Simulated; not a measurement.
# AcClO (P4/nmm): V_O, q = 0

Aim: the structure, spin and electronic states of V_O in AcClO (P4/nmm) with charge 0. The model is a cell of 48 host atoms with 1 O taken out.

Program: an electronic-structure code. Level of theory: plane-wave PAW DFT, PBEsol and HSE06; relaxation and single points of a defect supercell. Results are calculated unless marked as measured.

## 1. The structure

The cell holds 47 atoms: 16 Ac, 16 Cl and 15 O. Its edges and angles: a = 8.418 Å, b = 8.418 Å, c = 14.076 Å, α = 90.0°, β = 90.0°, γ = 90.0°. It derives from AcClO (space group P4/nmm). Nearest the centre at fractional (0.500, 0.500, 0.500): Ac25 at 2.45 Å, Ac37 at 2.45 Å, Ac44 at 2.45 Å, Ac20 at 2.45 Å, O36 at 2.98 Å, O47 at 2.98 Å, O12 at 2.98 Å, O24 at 2.98 Å.

Structure file:

```xyz
47
Lattice="8.4178 0.0000 0.0000 0.0000 8.4178 0.0000 0.0000 0.0000 14.0759" Properties=species:S:1:pos:R:3 pbc="T T T"
Ac    0.0000    2.1044    5.7742
Ac    2.1044    0.0000    1.2638
Cl    2.1044    0.0000    4.4442
Cl    0.0000    2.1044    2.5938
O     0.0000    0.0000    0.0000
O     2.1044    2.1044    0.0000
Ac    0.0000    2.1044   12.8121
Ac    2.1044    0.0000    8.3017
Cl    2.1044    0.0000   11.4822
Cl    0.0000    2.1044    9.6317
O     0.0000    0.0000    7.0380
O     2.1044    2.1044    7.0380
Ac    0.0000    6.3133    5.7742
Ac    2.1044    4.2089    1.2638
Cl    2.1044    4.2089    4.4442
Cl    0.0000    6.3133    2.5938
O     0.0000    4.2089    0.0000
O     2.1044    6.3133    0.0000
Ac    0.0000    6.3133   12.8121
Ac    2.1044    4.2089    8.3017
Cl    2.1044    4.2089   11.4822
Cl    0.0000    6.3133    9.6317
O     0.0000    4.2089    7.0380
O     2.1044    6.3133    7.0380
Ac    4.2089    2.1044    5.7742
Ac    6.3133    0.0000    1.2638
Cl    6.3133    0.0000    4.4442
Cl    4.2089    2.1044    2.5938
O     4.2089    0.0000    0.0000
O     6.3133    2.1044    0.0000
Ac    4.2089    2.1044   12.8121
Ac    6.3133    0.0000    8.3017
Cl    6.3133    0.0000   11.4822
Cl    4.2089    2.1044    9.6317
O     4.2089    0.0000    7.0380
O     6.3133    2.1044    7.0380
Ac    4.2089    6.3133    5.7742
Ac    6.3133    4.2089    1.2638
Cl    6.3133    4.2089    4.4442
Cl    4.2089    6.3133    2.5938
O     4.2089    4.2089    0.0000
O     6.3133    6.3133    0.0000
Ac    4.2089    6.3133   12.8121
Ac    6.3133    4.2089    8.3017
Cl    6.3133    4.2089   11.4822
Cl    4.2089    6.3133    9.6317
O     6.3133    6.3133    7.0380
```

The host's dielectric constants go in as inputs: (4.22, 4.22, 4.09) for the electrons alone, (15.22, 15.22, 10.58) with the ions, computed on the host (DFPT, PBEsol).

The cell's shortest repeat is 8.4 Å.

## 2. Relaxation, PBEsol

Each atom starts 0.05 Å or so off its site in a random direction: a symmetric start keeps its symmetry, and would miss off-centre moves and Jahn–Teller distortions. Forces are taken at one point at (¼, ¼, ¼).

The input, q0.relax/input.yaml:

```yaml
crystal:
  lattice:
    - [4.20889852, 0.0, 0.0]
    - [0.0, 4.20889852, 0.0]
    - [0.0, 0.0, 7.03795424]
  atoms:
    - { symbol: Ac, position: [0.0, 0.5, 0.820434] }
    - { symbol: Ac, position: [0.5, 0.0, 0.179566] }
    - { symbol: Cl, position: [0.5, 0.0, 0.631462] }
    - { symbol: Cl, position: [0.0, 0.5, 0.368538] }
    - { symbol: O, position: [0.0, 0.0, 0.0] }
    - { symbol: O, position: [0.5, 0.5, 0.0] }
  supercell: [2, 2, 2]
  defects: [{ vacancy: 46 }]
basis:
  ecutwfc: 420
  xc_grid: 2
hamiltonian:
  xc: pbesol
  pseudopotentials:
    kind: paw
    paw: { Cl: "soft_1/Cl.paw", O: "soft_1/O.paw" }
    xc_functional: pbe
kpoints:
  mp_grid: { grid: [1, 1, 1], shift: [0.25, 0.25, 0.25] }
scf:
  occupations: { method: fixed }
  max_iter: 80
output:
  forces: true
  charged_corrections:
    epsilon: [4.22, 4.22, 4.09]
    static_epsilon: [15.22, 15.22, 10.58]
    defect_position: [0.5, 0.5, 0.5]
relax:
  f_tol: 0.02
  max_steps: 60
  random_displacement: { amplitude: 0.05, seed: 856 }
checkpoint:
  write: "../q0.relax.run"
  compress: false
  write_wavefunctions: true
  write_every: 100000
```

The run is started by

```sh
$ dft run input.yaml --threads 4 --pin off --max-ram 17899MiB --backend cpu --events-out ev --progress --plain --runs-dir out
```

Numbers of over 12 decimals in the logs are rounded to 6 here.

The program printed:

```text
[... repeated set-up lines and file paths are left out, and long positions are rounded to six places ...]
Warning: basis.ecutwfc = 420 eV is below the records' recommended 590 eV, and the density's cutoff is lower with it unless basis.ecutrho_ratio is high enough to keep the records' density cutoff: compare with a run at a higher cutoff
Engine: dft, aarch64-unknown-linux-gnu
Pseudopotentials: kind: paw
Pseudopotential: Ac, paw, valence charge 21, recommended cutoff 590 eV (normal), Ac.paw
Pseudopotential: Cl, paw, valence charge 7, recommended cutoff 420 eV (normal), soft_1/Cl.paw
Pseudopotential: O, paw, valence charge 6, recommended cutoff 420 eV (normal), soft_1/O.paw
Functional definition: PBEsol
  exchange = pbesol_x
  correlation = pbesol_c
Crystal: 47 atoms, lattice volume = 997.409 Å³
Basis set: ecut = 420 eV, 19475 PW (Γ), exchange–correlation on 128×128×216 points (8 copies of the dense FFT grid, shifted against one another)
Bands: 323, of which v1, the nominal top of the filled ones, is band 269 counted from 1 (268 counted from 0)
Symmetry: 1 space group operations
k-points: 1
Non-local potential: Ac, projectors of the file, l = 0: 3, l = 1: 3, l = 2: 3, l = 3: 3
Non-local potential: Cl, projectors of the file, l = 0: 2, l = 1: 2, l = 2: 1
Non-local potential: O, projectors of the file, l = 0: 2, l = 1: 2, l = 2: 1
PAW form: soft (Blöchl's): semilocal exchange-correlation on the pseudo side does not see the compensation charge
PAW frozen core: Ac, regenerated for the run's functional, and the local potential with it (the file was generated under x = pbe(κ = 0.804, μ = 0.219515), c = pbe(β = 0.066725))
PAW frozen core: Cl, regenerated for the run's functional, and the local potential with it (the file was generated under x = pbe(κ = 0.804, μ = 0.219515), c = pbe(β = 0.066725))
PAW frozen core: O, regenerated for the run's functional, and the local potential with it (the file was generated under x = pbe(κ = 0.804, μ = 0.219515), c = pbe(β = 0.066725))
PAW one-centre angular grid: Ac, 590 points (default); XC on 64 Gauss nodes
PAW one-centre angular grid: Cl, 110 points (default); XC on 64 Gauss nodes
PAW one-centre angular grid: O, 110 points (default); XC on 64 Gauss nodes
Initial density: superposition of atomic densities (chi_scale 0.1, normalization cell, long waves kept (reshape's long-wave potential 0.47 eV rms))
Initial wavefunctions: pseudopotential atomic-orbital guess
Functional: x = pbesol(κ = 0.804, μ = 0.123457), c = pbesol(β = 0.046)
SCF iter   1: F=—  HF=-279272.960229 eV  |F-HF|=—  |Δ(HF+E_count)|=         —  Δρ=7.51e-2  dr2=1.62e2  ethr=3.10e-3  ⟨swp⟩=7.0  Hψ=1000  notcnv=0  defer=52
preconditioner: auto → Resta (q_TF=auto, 2.462 Å⁻¹)  ε∞=4.1  [insulator: Δε(μ)=1.217 eV  Ē_g=12.476 eV  n_scr=262 (ndim 8)  ℏωp=21.9 eV  f_vac=0.006  ε∞_Penn≈4.1]
SCF iter   2: F=—  HF=-279234.510811 eV  |F-HF|=—  |Δ(HF+E_count)|=    3.84e1  Δρ=2.56e-2  dr2=1.84e1  ethr=3.10e-3  ⟨swp⟩=5.0  Hψ=654  notcnv=0  defer=51
SCF iter   3: F=—  HF=-279228.696894 eV  |F-HF|=—  |Δ(HF+E_count)|=    5.81e0  Δρ=1.45e-2  dr2=3.53e0  ethr=3.10e-3  ⟨swp⟩=4.0  Hψ=456  notcnv=0  defer=50
SCF iter   4: F=—  HF=-279227.608920 eV  |F-HF|=—  |Δ(HF+E_count)|=    1.09e0  Δρ=9.19e-3  dr2=9.42e-1  ethr=6.57e-4  ⟨swp⟩=5.0  Hψ=456  notcnv=0  defer=52
SCF iter   5: F=—  HF=-279227.424463 eV  |F-HF|=—  |Δ(HF+E_count)|=   1.84e-1  Δρ=2.61e-3  dr2=5.56e-2  ethr=1.75e-4  ⟨swp⟩=3.0  Hψ=533  notcnv=0  defer=52
SCF iter   6: F=—  HF=-279227.439181 eV  |F-HF|=—  |Δ(HF+E_count)|=   1.47e-2  Δρ=6.45e-4  dr2=4.83e-3  ethr=1.03e-5  ⟨swp⟩=4.0  Hψ=446  notcnv=0  defer=52
SCF iter   7: F=—  HF=-279227.440473 eV  |F-HF|=—  |Δ(HF+E_count)|=   1.29e-3  Δρ=3.11e-4  dr2=8.66e-4  ethr=8.98e-7  ⟨swp⟩=2.0  Hψ=496  notcnv=0  defer=52
SCF iter   8: F=—  HF=-279227.440680 eV  |F-HF|=—  |Δ(HF+E_count)|=   2.08e-4  Δρ=2.00e-4  dr2=3.37e-4  ethr=1.61e-7  ⟨swp⟩=2.0  Hψ=447  notcnv=0  defer=52
SCF iter   9: F=—  HF=-279227.440706 eV  |F-HF|=—  |Δ(HF+E_count)|=   2.59e-5  Δρ=7.74e-5  dr2=5.34e-5  ethr=6.27e-8  ⟨swp⟩=2.0  Hψ=433  notcnv=0  defer=52
SCF iter  10: F=-279227.440724 eV  HF=-279227.440724 eV  |F-HF|=7.59e-7  |Δ(HF+E_count)|=   1.81e-5  Δρ=2.20e-5  dr2=4.31e-6  ethr=1.86e-9  ⟨swp⟩=5.0  Hψ=951  notcnv=0
SCF 1 converged in 10 iterations: F = -279227.440724 eV  dr2 = 4.31e-6
  greatest PAW one-centre occupation: 0.994 electrons in one spin orbital (limit 2), on the Ac atom at site 43 (counted from 0), in its partial waves of l = 2
relax step   1: F+E_penalty+E_count = -279227.44072366 eV  Δ(F+E_penalty+E_count) = +0.000e0 eV  max|allowed force component| = 9.428e-1 eV/Å  Δτ_max = 0.0000 Å  (10 SCF iters, dr2 threshold 1.00e-5 eV, accepted)
[... the SCF cycles and remarks between the steps are left out from here to the last step ...]
relax step   2: F+E_penalty+E_count = -279227.57161946 eV  Δ(F+E_penalty+E_count) = -1.309e-1 eV  max|allowed force component| = 1.149e0 eV/Å  Δτ_max = 0.1949 Å  (7 SCF iters, dr2 threshold 5.56e-5 eV, accepted)
relax step   3: F+E_penalty+E_count = -279227.97883248 eV  Δ(F+E_penalty+E_count) = -4.072e-1 eV  max|allowed force component| = 5.818e-2 eV/Å  Δτ_max = 0.0953 Å  (6 SCF iters, dr2 threshold 8.24e-5 eV, accepted)
relax step   4: F+E_penalty+E_count = -279227.97952928 eV  Δ(F+E_penalty+E_count) = -6.968e-4 eV  max|allowed force component| = 3.684e-2 eV/Å  Δτ_max = 0.0391 Å  (8 SCF iters, accepted)
SCF iter   1: F=—  HF=-279227.981528 eV  |F-HF|=—  |Δ(HF+E_count)|=         —  Δρ=4.82e-4  dr2=2.05e-3  ethr=2.71e-6  ⟨swp⟩=7.0  Hψ=790  notcnv=0  defer=52
SCF iter   2: F=—  HF=-279227.981173 eV  |F-HF|=—  |Δ(HF+E_count)|=   3.55e-4  Δρ=2.38e-4  dr2=3.72e-4  ethr=3.81e-7  ⟨swp⟩=2.0  Hψ=471  notcnv=0  defer=52
SCF iter   3: F=—  HF=-279227.981115 eV  |F-HF|=—  |Δ(HF+E_count)|=   5.85e-5  Δρ=7.83e-5  dr2=5.21e-5  ethr=6.92e-8  ⟨swp⟩=2.0  Hψ=446  notcnv=0  defer=52
SCF iter   4: F=—  HF=-279227.980828 eV  |F-HF|=—  |Δ(HF+E_count)|=   2.87e-4  Δρ=2.88e-5  dr2=8.02e-6  ethr=9.68e-9  ⟨swp⟩=2.0  Hψ=446  notcnv=0  defer=52
SCF iter   5: F=—  HF=-279227.980828 eV  |F-HF|=—  |Δ(HF+E_count)|=   4.48e-8  Δρ=6.94e-6  dr2=6.53e-7  ethr=1.49e-9  ⟨swp⟩=2.0  Hψ=446  notcnv=0  defer=52
SCF iter   6: F=-279227.980828 eV  HF=-279227.980828 eV  |F-HF|=1.51e-8  |Δ(HF+E_count)|=   1.49e-7  Δρ=1.91e-6  dr2=4.24e-8  ethr=1.86e-11  ⟨swp⟩=5.0  Hψ=1055  notcnv=0
SCF 5 converged in 6 iterations: F = -279227.980828 eV  dr2 = 4.24e-8
relax step   5: F+E_penalty+E_count = -279227.98082828 eV  Δ(F+E_penalty+E_count) = -1.299e-3 eV  max|allowed force component| = 1.566e-2 eV/Å  Δτ_max = 0.0218 Å  (6 SCF iters, accepted)
NSCF: frozen V_eff on 1 k-points
the band table was solved once a step of the walk had ended and its energy, with any forces and stress, was formed, with the checks that follow a solve (1575 applications of the Hamiltonian). They found nothing against the state; [...]
SCF converged after 6 iterations
Free energy (F): -279227.980828 eV
Harris-Foulkes:  -279227.980828 eV  (|F-HF|=1.51e-8)
Internal energy: -279227.980828 eV  (E = F + TS)
E sigma→0 (E₀):  -279227.980828 eV
Fermi energy:    12.811598 eV
--- Per-component energies (eV) ---
  E_band       = -9655.920447
  E_kinetic    = 11376.466017
  E_local      = -66293.651141  (includes V_loc(G=0)·N_el)
  E_nonlocal   = 11459.537842
  E_hartree    = 24169.024121
  E_xc         = -12620.368675
  E_vxc        = -6847.598780  (∫ρ·V_xc dr)
  E_paw        = -196277.632964  (= ΣΔE_a)
  E_vpaw       = -7689.921816  (= ΣTr[D̂ρ^β])
  E_aug_tail   = 1.197889  (compensation charges beyond the density's cutoff)
  E_ewald      = -51048.143095
  E_core_change = 5.589176  (= ΣΔE_core)
  E_smearing   = -0.000000  (= −TS)
  E_closure    = -0.000000  (closes the sum)
  Σ components = -279227.980828   (vs F -279227.980828, Δ=0.00e0)
--- Forces (eV/Å), atoms counted from 1 ---
  atom   1  Ac     0.00236145     0.00359992     0.00295596
  atom   2  Ac     0.00197707    -0.00177945    -0.00166591
  [... 9 atoms left out ...]
  atom  12  O     -0.00598705    -0.00654179     0.00017800
  [... 2 atoms left out ...]
  atom  15  Cl    -0.00209223    -0.00315688     0.00105843
  [... 4 atoms left out ...]
  atom  20  Ac     0.00337754     0.01349227     0.00282166
  [... 3 atoms left out ...]
  atom  24  O     -0.00165065    -0.00234544     0.00286997
  atom  25  Ac     0.01432349     0.00253892    -0.00222095
  [... 10 atoms left out ...]
  atom  36  O     -0.00063197     0.00297515     0.00112396
  atom  37  Ac    -0.00663098    -0.00106742    -0.00402663
  [... 1 atom left out ...]
  atom  39  Cl     0.00061614     0.00104046     0.00234320
  [... 4 atoms left out ...]
  atom  44  Ac    -0.00177793    -0.01566236     0.00162315
  [... 2 atoms left out ...]
  atom  47  O      0.00370005     0.00582971    -0.00023930
  max |Σ_I F_I| component: 1.01e-5 eV/Å
--- Band table (eV) ---
  k-point 0: bands = ["-61.6561", "-61.6557", "-61.6547", "-61.6542", [... 315 left out ...] "16.6474", "16.6656", "16.6808", "16.7074"]
--- Relaxed structure (5 steps of the walk, 5 accepted, 0 SCFs on fresh bases) ---
  F+E_penalty+E_count = -279227.98082828 eV   max|allowed force component| = 1.566e-2 eV/Å
  atoms:
    - { symbol: Ac, position: [-0.000547, 0.249431, 0.409966] }
    - { symbol: Ac, position: [0.249159, -0.000517, 0.089855] }
    [... 9 atoms left out ...]
    - { symbol: O, position: [0.250777, 0.251130, 0.500150] }
    [... 2 atoms left out ...]
    - { symbol: Cl, position: [0.253879, 0.499938, 0.317403] }
    [... 4 atoms left out ...]
    - { symbol: Ac, position: [0.243546, 0.499750, 0.592071] }
    [... 3 atoms left out ...]
    - { symbol: O, position: [0.250829, 0.747894, 0.500143] }
    - { symbol: Ac, position: [0.499413, 0.243857, 0.408216] }
    [... 10 atoms left out ...]
    - { symbol: O, position: [0.747520, 0.251150, 0.500132] }
    - { symbol: Ac, position: [0.498847, 0.755132, 0.408225] }
    [... 1 atom left out ...]
    - { symbol: Cl, position: [0.744519, 0.499151, 0.317422] }
    [... 4 atoms left out ...]
    - { symbol: Ac, position: [0.754784, 0.499302, 0.592057] }
    [... 2 atoms left out ...]
    - { symbol: O, position: [0.747581, 0.747919, 0.500137] }
```

Elapsed: 1.7 min, on 4 threads of Arm Neoverse V1, shared host; peak memory 2.7 GiB; 6.5 min of CPU time.

Relaxation path:

```tsv
step	energy less that of the first step (eV)	largest force component (eV/Å)
1	0.0000	0.9428
2	-0.1309	1.1485
3	-0.5381	0.0582
4	-0.5388	0.0368
5	-0.5401	0.0157
```

The atoms that moved most (Å, from the sites as typed, ahead of the random displacement, the mean shift of all atoms taken out):

```tsv
atom	dx	dy	dz	length
Ac25	0.002	-0.048	-0.030	0.056
Ac20	-0.047	0.002	0.030	0.056
Ac37	-0.003	0.047	-0.030	0.056
Ac44	0.047	-0.002	0.030	0.056
Cl27	0.048	0.008	-0.001	0.049
Cl3	-0.048	-0.009	-0.001	0.049
Cl10	-0.007	-0.046	0.001	0.047
Cl22	0.007	0.046	0.001	0.046
```

The largest force component ends at 0.0157 eV/Å, within the tolerance of 0.02 eV/Å. The energy fell by 0.54 eV, counted from the randomly displaced start.

Neighbours of the ideal centre at the end:

```tsv
atom	distance (Å)
Ac44	2.506
Ac37	2.506
Ac25	2.514
Ac20	2.518
O47	2.949
O36	2.955
O24	2.959
O12	2.965
```

## 3. Single point

The relaxed structure is kept and the sampling changed to a 2×2×2 shifted mesh. This run also reports how far each state near the gap is spread.

The sampling is now a 2×2×2 shifted mesh.

The input, q0.semi/input.yaml:

```yaml
crystal:
  checkpoint: "../q0.relax.run"
  host: checkpoint
basis:
  ecutwfc: 420
  xc_grid: 2
hamiltonian:
  xc: pbesol
  pseudopotentials:
    kind: paw
    paw: { Cl: "soft_1/Cl.paw", O: "soft_1/O.paw" }
    xc_functional: pbe
kpoints:
  mp_grid: { grid: [2, 2, 2], shift: [0.5, 0.5, 0.5] }
scf:
  occupations: { method: fixed }
  max_iter: 80
output:
  forces: true
  charged_corrections:
    epsilon: [4.22, 4.22, 4.09]
    static_epsilon: [15.22, 15.22, 10.58]
    defect_position: [0.5, 0.5, 0.5]
  eigenvalues: true
  eigenstates: { localisation: true }
  populations: true
checkpoint:
  read: "../q0.relax.run"
  write: "../q0.semi.run"
  compress: false
  write_wavefunctions: false
  write_every: 100000
```

The program printed:

```text
[...]
crystal.checkpoint: the structure is that of <dir>, a `relax` run, at its step 5: its result, under pbesol at a charge of 0 e; 47 atoms read, 0 with a starting moment; crystal.structure_sha256 for this input is
Ac: projections on atomic orbitals take those of the free atom [Xe 4f14] 5d10 5f0 6s2 6p6 6d1 7s2, of charge +0.00 (hamiltonian.pseudopotentials.projection_atoms); [...]
[...]
Crystal: 47 atoms, lattice volume = 997.409 Å³
Basis set: ecut = 420 eV, 19475 PW (Γ), exchange–correlation on 128×128×216 points (8 copies of the dense FFT grid, shifted against one another)
Bands: 323, of which v1, the nominal top of the filled ones, is band 269 counted from 1 (268 counted from 0)
Symmetry: 1 space group operations
[...]
k-points: 4 of 8 (time reversal used)
[...]
Stability of the state it starts from, as read at its close in the unpolarized treatment: not read negative (Ritz values of 1 − χ₀K, real part plus size of imaginary part, from 1.1 to 1.9, by its mixing steps under no symmetry)
[...]
iter 1 solved again at ethr=2.09e-7 eV; its pass at ethr=3.10e-3 eV (dr2=1.12e-3 eV) is discarded
[...]
SCF iter   5: F=-279227.979775 eV  HF=-279227.979775 eV  |F-HF|=1.51e-9  |Δ(HF+E_count)|=   3.30e-7  Δρ=1.97e-6  dr2=3.27e-8  ethr=1.86e-11  ⟨swp⟩=20.5  Hψ=9454  notcnv=0
SCF 1 converged in 5 iterations: F = -279227.979775 eV  dr2 = 3.27e-8
[...]
SCF converged after 5 iterations
Free energy (F): -279227.979775 eV
[...]
Internal energy: -279227.979775 eV  (E = F + TS)
E sigma→0 (E₀):  -279227.979775 eV
Fermi energy:    12.813168 eV
[...]
--- Forces (eV/Å), atoms counted from 1 ---
  atom   1  Ac    -0.01499611     0.00323901     0.00293505
  atom   2  Ac     0.00286024    -0.00089582    -0.00214680
  [... 9 atoms left out ...]
  atom  12  O      0.00345405     0.00241158    -0.00019859
  [... 7 atoms left out ...]
  atom  20  Ac     0.00339920    -0.01317866     0.00270515
  [... 3 atoms left out ...]
  atom  24  O     -0.01015240     0.00613998     0.00280532
  atom  25  Ac    -0.01322613     0.00288219    -0.00227043
  [... 10 atoms left out ...]
  atom  36  O      0.00939812    -0.00704816     0.00106921
  atom  37  Ac     0.02002934    -0.00110052    -0.00378173
  [... 1 atom left out ...]
  atom  39  Cl     0.00084053     0.00594673     0.00114648
  [... 4 atoms left out ...]
  atom  44  Ac    -0.00215198     0.01187139     0.00177278
  [... 1 atom left out ...]
  atom  46  Cl     0.00234003    -0.00221105    -0.00318551
  atom  47  O     -0.00528582    -0.00356792     0.00008324
  max |Σ_I F_I| component: 2.13e-5 eV/Å
--- Band table (eV) ---
[...]
[... further k-points left out ...]
--- Löwdin populations: 47 sites ---
  site symbol       q [e]
     0     Ac     20.4688
     1     Ac     20.4633
  [... 9 atoms left out ...]
    11      O      6.3933
  [... 7 atoms left out ...]
    19     Ac     20.5872
  [... 3 atoms left out ...]
    23      O      6.3929
    24     Ac     20.5874
  [... 10 atoms left out ...]
    35      O      6.3930
    36     Ac     20.5876
  [... 1 atom left out ...]
    38     Cl      7.1004
  [... 4 atoms left out ...]
    43     Ac     20.5872
  [... 1 atom left out ...]
    45     Cl      7.1003
    46      O      6.3933
  spilling = 0.001209 (of n_electrons = 538.000000)
```

Wall time 2 min (4 threads); peak memory 6.1 GiB.

Under PBEsol at a 2×2×2 shifted mesh the largest force component on this structure is 0.02 eV/Å.

(Continued in part 2 of 2.)

[Logs are printed without paths, hosts, clocks, repeated set-up lines and the standing remarks that a program may print on its own settings, such as how far it seeks lower states.]

[Hosts, paths, dates, database ids (printed as entryN), source tags and the programs' standing remarks are cut or masked in the printed files.]

[A defect's name tells the site on which it was built; relaxed atoms can leave that site.]

[For some hosts the program warned that the k-mesh of the response run may be too coarse for force constants and the static dielectric constant; such warnings are not shown here.]
